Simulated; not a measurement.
# Ba_B in BP (F-43m), charge +1, part 2 of 2

Aim: the structure, spin and electronic states of Ba_B in BP (F-43m) with charge +1. The model is a cell of 54 host atoms with 1 B taken out and 1 Ba put in.

Plane-wave PAW DFT, r2SCAN; relaxation and single points of a defect supercell at fixed charge in a uniform background.

So far: The structure; Geometry, r2SCAN.

## 3. Levels and charges at this geometry

Level of this step: plane-wave PAW DFT, r2SCAN; single point of a charged defect supercell on the structure relaxed with r2SCAN; PAW set soft_1.

This run also reports how far each state near the gap is spread, and the spin density at the nuclei.

qp1_M2.point/input.yaml reads:

```yaml
crystal:
  checkpoint: "../qp1_M2.relax.run"
  host: checkpoint
total_charge: 1
basis:
  ecutwfc: 500
  xc_grid: 2
hamiltonian:
  xc: r2scan
  pseudopotentials: { kind: paw, paw: { folder: soft_1 } }
kpoints:
  mp_grid: { grid: [2, 2, 2], shift: [0.5, 0.5, 0.5] }
magnetization:
  spin_polarized: true
  initial_magnetization: 2
  spin_locking: { lock_magnetization: hard }
scf:
  occupations: { method: fixed }
  max_iter: 80
output:
  forces: true
  eigenvalues: true
  charged_corrections:
    epsilon: 9.31
    static_epsilon: 9.42
    defect_position: [0.666667, 0.333333, 0.666667]
  eigenstates: { localisation: true }
  populations: true
  efg: {}
checkpoint:
  read: "../qp1_M2.relax.run"
  write: "../qp1_M2.point.run"
  compress: false
  write_wavefunctions: false
  write_every: 100000
```

Command:

```sh
> dft run input.yaml --threads 4 --pin off --max-ram 7536MiB --backend cpu --events-out ev --progress --plain --runs-dir out
```

Numbers of over 12 decimals in the logs are rounded to 6 here.

The program printed:

```text
[...]
crystal.checkpoint: the structure is that of <dir>, a `relax` run, at its step 9: its result, under r2scan at a charge of 1 e; 54 atoms read, 0 with a starting moment; crystal.structure_sha256 for this input is
Ba: output.efg is read without spin–orbit coupling, which moves field gradients at and beside such atoms by some per cent and up to a factor of two; PAW files take it under magnetization.noncollinear and magnetization.spin_orbit
[...]
Crystal: 54 atoms, lattice volume = 630.129 Å³
Basis set: ecut = 500 eV, 16049 PW (Γ), exchange–correlation on 144×144×144 points (8 copies of the dense FFT grid, shifted against one another)
Bands: 166, of which v1, the nominal top of the filled ones, is band 111 counted from 1 (110 counted from 0)
Symmetry: 1 space group operations
[...]
k-points: 4 of 8 (time reversal used)
[...]
Stability of the state it starts from, as read at its close in the collinear treatment: not read, because the mixer in use, unlike msr1, does not test its closes by its own steps (another_mixer); its run was given moments
Starting moments: Σ|m| = 2 μB on 54 of 54 sites; this step starts from the density that it was given
[...]
SCF iter   1: F=—  HF=-30559.736177 eV  |F-HF|=—  |Δ(HF+E_count)|=         —  Δρ=3.48e-7 (↑3.48e-7 ↓3.44e-7)  dr2=2.10e-9  dr2_τ=1.62e-11  dr2_m=5.32e-12  M=2.000 μB ∫|m|=2.099 μB  β_m=1.20  ethr=2.98e-12  ⟨swp⟩=3.5  Hψ=3121  notcnv=0
[...]
SCF iter   2: F=-30559.736177 eV  HF=-30559.736177 eV  |F-HF|=5.38e-10  |Δ(HF+E_count)|=  4.66e-10  Δρ=2.60e-7 (↑2.60e-7 ↓2.59e-7)  dr2=1.16e-9  dr2_τ=8.90e-12  dr2_m=5.59e-13  M=2.000 μB ∫|m|=2.099 μB  ethr=1.00e-12  ⟨swp⟩=2.0  Hψ=1814  notcnv=0
SCF 1 converged in 2 iterations: F = -30559.736177 eV  dr2 = 1.16e-9
[...]
this state was not tested for a lower state beside it, because the mixer in use, unlike msr1, does not test its closes by its own steps (another_mixer; see scf.mixing.algorithm and scf.lower_state_search)
SCF converged after 2 iterations
Magnetization: 2.0000 μB (112.0000 up, 110.0000 down)
Absolute magnetization: 2.1023 μB (∫|ρ↑−ρ↓|, with the PAW one-centre terms)
[...]
Per-site moments (μB) at R_I (Å): [(0.000851229, 0.807797), (0.019138, 0.802557), (0.000871991, 0.807698), [... 51 left out ...]
Free energy (F): -30559.736177 eV
[...]
Internal energy: -30559.736177 eV  (E = F + TS)
E sigma→0 (E₀):  -30559.736177 eV
Fermi energy:    10.383981 (↑ 10.383981, ↓ 10.125923) eV
[...]
--- Forces (eV/Å), atoms counted from 1 ---
  atom   1  B      0.00072501    -0.00029914     0.00135348
  atom   2  P     -0.00237952    -0.00185718     0.00823660
  [... 2 atoms left out ...]
  atom   5  B      0.00654049    -0.00703876    -0.00878743
  [... 3 atoms left out ...]
  atom   9  B      0.00488970    -0.00620674    -0.00257079
  [... 1 atom left out ...]
  atom  11  B      0.00942228     0.00074467     0.00332837
  [... 10 atoms left out ...]
  atom  22  P      0.00380712    -0.00201980    -0.00627056
  [... 1 atom left out ...]
  atom  24  P      0.01109792     0.00798111    -0.01927508
  [... 3 atoms left out ...]
  atom  28  P      0.00691084    -0.01299997     0.00057020
  [... 11 atoms left out ...]
  atom  40  P     -0.01347344     0.00788930     0.00424508
  [... 6 atoms left out ...]
  atom  47  Ba    -0.00909576     0.01068203     0.00989194
  [... 3 atoms left out ...]
  atom  51  B      0.00596752    -0.00517959     0.00485967
  [... 1 atom left out ...]
  atom  53  B      0.00557405     0.00088570     0.01065690
  [... 1 atom left out ...]
  max |Σ_I F_I| component: 8.98e-4 eV/Å
--- PAW observables at the nuclei: V_zz in 10²¹ V/m², potentials from the cell's mean, atoms counted from 1 ---
  [... 8 lines on atoms farther from the defect left out ...]
  atom   5  B  V_zz =    +0.237698   η = 0.0560   by run symmetry: allowed
            electrostatic potential = -326.690222 V   contact ρ = 485.156596 e/Å³   contact ρ_s (e/Å³): all electrons +0.096491, valence +0.113356
  [... 6 lines on atoms farther from the defect left out ...]
  atom   9  B  V_zz =    +0.237147   η = 0.0551   by run symmetry: allowed
[...]
atom  11  B  V_zz =    +0.283365   η = 0.0906   by run symmetry: allowed
[...]
atom  22  P  V_zz =    -5.531623   η = 0.0521   by run symmetry: allowed
[...]
atom  24  P  V_zz =    -3.241385   η = 0.1629   by run symmetry: allowed
[...]
atom  28  P  V_zz =    -3.278878   η = 0.1614   by run symmetry: allowed
[...]
atom  40  P  V_zz =    -2.854278   η = 0.0924   by run symmetry: allowed
[...]
atom  47  Ba V_zz =    -0.867091   η = 0.4628   by run symmetry: allowed
[...]
atom  51  B  V_zz =    +0.263151   η = 0.1808   by run symmetry: allowed
[...]
atom  53  B  V_zz =    +0.310377   η = 0.0673   by run symmetry: allowed
[...]
--- Charged-cell corrections in eV (Makov–Payne, q = +1.000 e, ε = 9.310 of the electrons, 9.420 with the ions) ---
[...]
E_corr1          = +0.260537  (monopole, q²α_M/2εL)
  F Makov-Payne    = n/a  (the rows are of the electrons' constant alone; dft place-levels tells what screens the charge)
[...]
--- Band table (eV; the first three rows and the last of 8) ---
[...]
[... further k-points left out ...]
--- Löwdin populations: 54 sites ---
  site symbol       q [e]    m [muB]
     0      B      3.6348     0.0024
     1      P      4.2210     0.0105
  [... 2 atoms left out ...]
     4      B      3.6791     0.0470
  [... 3 atoms left out ...]
     8      B      3.6792     0.0468
  [... 1 atom left out ...]
    10      B      3.6881     0.0323
  [... 10 atoms left out ...]
    21      P      4.6244     0.1558
  [... 1 atom left out ...]
    23      P      4.5964     0.2785
  [... 3 atoms left out ...]
    27      P      4.5953     0.2764
  [... 11 atoms left out ...]
    39      P      4.6179     0.2924
  [... 6 atoms left out ...]
    46     Ba      8.0685     0.0265
  [... 3 atoms left out ...]
    50      B      3.6870     0.0601
  [... 1 atom left out ...]
    52      B      3.6969     0.0419
  [... 1 atom left out ...]
  spilling = 0.010590 (of n_electrons = 222.000000)
```

Wall time 23 s (4 threads of Intel Xeon 6975P-C (Granite Rapids), shared host); peak memory 3.1 GiB.

From eigenstates.tsv, first k-point; energies on the run's zero. The participation number counts the atoms that a state is spread over, of 54; bands count from 0.

```
spin  band  energy (eV)  occupation  participation  largest share on  share
down   104        8.628        1.00           43.3               B29   0.05
down   105        8.667        1.00           43.2               B41   0.04
down   106        8.919        1.00           17.8               P40   0.12
down   107        9.178        1.00           45.9               P40   0.04
down   108        9.217        1.00           46.8               P28   0.03
down   109       10.019        1.00           14.1               P22   0.22
down   110       10.421        0.00           21.2               P40   0.14
down   111       10.423        0.00           22.5               P24   0.14
down   112       11.654        0.00           49.5               P40   0.03
down   113       11.655        0.00           49.1               P24   0.03
down   114       11.776        0.00           49.3               P22   0.04
  up   106        8.604        1.00           38.3               P40   0.06
  up   107        9.075        1.00           43.6               P40   0.06
  up   108        9.118        1.00           44.7               P28   0.05
  up   109        9.725        1.00           13.2               P22   0.23
  up   110       10.029        1.00           25.5               P28   0.10
  up   111       10.048        1.00           24.0               P40   0.14
  up   112       11.616        0.00           49.3               P40   0.03
  up   113       11.618        0.00           49.1               P12   0.03
  up   114       11.707        0.00           49.0               P22   0.04
  up   115       11.958        0.00           47.0               B11   0.03
  up   116       11.973        0.00           46.2               P26   0.03
```

Under r2SCAN at the first k-point of a 2×2×2 shifted mesh, the highest filled state is spin up, spread over 24 of 54 atoms, and the lowest empty one, 0.37 eV above it, is spin down, spread over 21 of 54 atoms.

Löwdin populations of the atoms near the centre, and their excess over far atoms of the same element, which can also hold differences between inequivalent host sites (the log counts sites from 0):

```
atom  distance from the centre (Å)  electrons  excess
Ba47                          0.16      8.068       -
 P40                          2.57      4.618   0.367
 P28                          2.70      4.595   0.345
 P24                          2.70      4.596   0.346
 P22                          2.80      4.624   0.374
  B9                          3.23      3.679   0.048
 B11                          3.24      3.688   0.057
 B53                          3.24      3.697   0.065
```

The largest moments in the atoms' spheres: P40 0.09, P24 0.09, P28 0.09, Ba47 0.06, P22 0.05, B51 0.03 μB.

Contact couplings A = (2/3) μ0 ge μB gN μN ρs / (2S h), for each element's most abundant magnetic isotope:

```
atom  isotope  distance from the centre (Å)  contact spin density (e/Å³)  A (MHz)
 P28      31P                          2.70                         1.45    195.2
 P24      31P                          2.70                         1.44    193.0
 P40      31P                          2.57                         1.04    139.6
 P22      31P                          2.80                        0.949    127.4
  P4      31P                          4.93                        0.377     50.5
  P2      31P                          4.93                        0.366     49.2
 P16      31P                          4.94                        0.362     48.6
 P20      31P                          4.94                        0.359     48.1
 P34      31P                          4.94                        0.357     47.9
 P32      31P                          4.94                        0.328     44.0
```

From the caveats of place-levels on the r2SCAN run of this state at a 2×2×2 shifted mesh, each cut to its opening words:

- charge +1 (2 μB): it parts from the run at its places by a charge that spreads by about 2 Å along one vector (1.4 Å or more is wide), by its potential at epsilon 9.31, taken for [...]
- charge +1 (2 μB): its alignment with the host at atomic sites is doubtful: the mean over the far sites moves by -0.1214 eV from their farther parts to their nearer, more than [...]
- charge +1 (2 μB): flagged: stability check not made

## 4. Outcome

```json
{"charge": "+1", "total moment": "2.00 μB, locked in the input", "energy over the lowest state of this charge, uncorrected": "0.06 eV", "energy gained in the first finished relaxation of this state as set up": "21.52 eV, from the randomly displaced start", "largest displacement from the ideal sites": "0.83 Å", "neighbours of Ba47": "P 2.69, P 2.69, P 2.69, P 2.72, B 3.09, B 3.15, B 3.15, B 3.19, B 3.19 Å", "correction by place-levels, image charge and alignment (r2SCAN)": "0.76 eV", "move of Ba47 off its site": "0.15 Å", "highest filled state at the first k-point": "spin up, spread over 24 of 54 atoms", "lowest empty state at the first k-point": "0.37 eV above it, spin down, spread over 21 of 54 atoms", "largest contact hyperfine coupling": "195 MHz (31P, P28)"}
```

At charge +1 the cell relaxes by 21.52 eV from its start (a figure that depends in part on that start) in its first finished relaxation; after the last one (r2SCAN) atoms stand up to 0.83 Å from the ideal sites; at the first k-point the highest filled state is spread over 24 of 54 atoms and the lowest empty one lies 0.37 eV above it. place-levels (r2SCAN) holds charge +1 at 0 μB (lowest) and 2 μB (0.09 eV over the lowest), and puts (+1/0) at 0.51 eV above the valence top, with a gap of 1.41 eV. Another run of this charge, with another spin or start, lies 0.06 eV lower under r2SCAN at a 2×2×2 shifted mesh, a margin that sampling or further relaxation can turn. The energy fell by 21.519 eV from the randomly displaced start; against the sites as typed, P22 ends farthest off, by 0.83 Å, once the mean shift is taken out. Keep in mind: r2SCAN makes the gap too small and tends to spread out bound carriers; spin–orbit coupling, which can matter with heavy atoms, is left out.

[Logs are printed without paths, hosts, clocks, repeated set-up lines and the standing remarks that a program may print on its own settings, such as how far it seeks lower states.]

[Hosts, paths, dates, database ids (printed as entryN), source tags and the programs' standing remarks are cut or masked in the printed files.]

[A defect's name tells the site on which it was built; relaxed atoms can leave that site.]

[For some hosts the program warned that the k-mesh of the response run may be too coarse for force constants and the static dielectric constant; such warnings are not shown here.]
